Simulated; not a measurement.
# Direct or indirect: FeS2 (Pnnm)

```
Fe S
1.0
     4.44000    0.00000    0.00000
     0.00000    5.39000    0.00000
     0.00000    0.00000    3.37000
Fe S
2 4
Direct
  0.50000 0.50000 0.50000
  0.00000 0.00000 0.00000
  0.70300 0.12500 0.50000
  0.79700 0.62500 0.00000
  0.29700 0.87500 0.50000
  0.20300 0.37500 0.00000
```

Method: PBE, independent particles, without spin-orbit coupling, line width 0.1 eV (Gaussian). The band structure gives a fundamental gap of 0.84 eV. The spectrum of vertical transitions near the edge:

| E (eV) | Im ε, E ∥ x | Im ε, E ∥ y | Im ε, E ∥ z |
| --- | --- | --- | --- |
| 0.36 | 0.00 | 0.00 | 0.00 |
| 0.48 | 0.00 | 0.00 | 0.00 |
| 0.60 | 0.00 | 0.00 | 0.00 |
| 0.72 | 0.00 | 0.00 | 0.00 |
| 0.84 | 0.00 | 0.00 | 0.00 |
| 0.96 | 0.12 | 0.02 | 0.04 |
| 1.08 | 3.03 | 0.85 | 1.35 |
| 1.20 | 12.87 | 4.33 | 7.01 |
| 1.32 | 16.92 | 6.47 | 10.14 |
| 1.44 | 15.77 | 6.59 | 9.94 |
| 1.56 | 11.76 | 6.07 | 8.48 |
| 1.68 | 11.49 | 8.74 | 8.46 |
| 1.80 | 16.46 | 11.79 | 9.87 |
| 1.92 | 17.57 | 14.73 | 12.56 |
| 2.04 | 16.14 | 20.98 | 17.63 |
| 2.16 | 17.54 | 27.46 | 23.19 |
| 2.28 | 22.36 | 28.34 | 24.69 |
| 2.40 | 26.68 | 29.18 | 24.68 |

(1) Is the gap direct or indirect, and about where do vertical transitions set in?

## Answers

(1) Indirect, by the band path, whose least direct gap is 1.20 eV. The curves fit this: they stay near zero above 0.84 eV and rise only from about 1.2 eV, though a forbidden direct transition would look alike. Lines are broadened by 0.1 eV, which spreads the edge, and phonons, which would give weak absorption from the fundamental gap up, are left out.

Measured cost of the runs behind these results (PBE, FeS2, 6 atoms, k-mesh 6×5×7, cutoff 420 eV), all on 4 threads of AMD EPYC (Zen 3), shared host:

| run | dense mesh | wall time |
| --- | --- | --- |
| SCF and bands | – | 11 s |
| SCF and optical response | 8×6×10 | 2.7 min |

[Logs are printed without paths, hosts, clocks, repeated set-up lines and the standing remarks that a program may print on its own settings, such as how far it seeks lower states.]
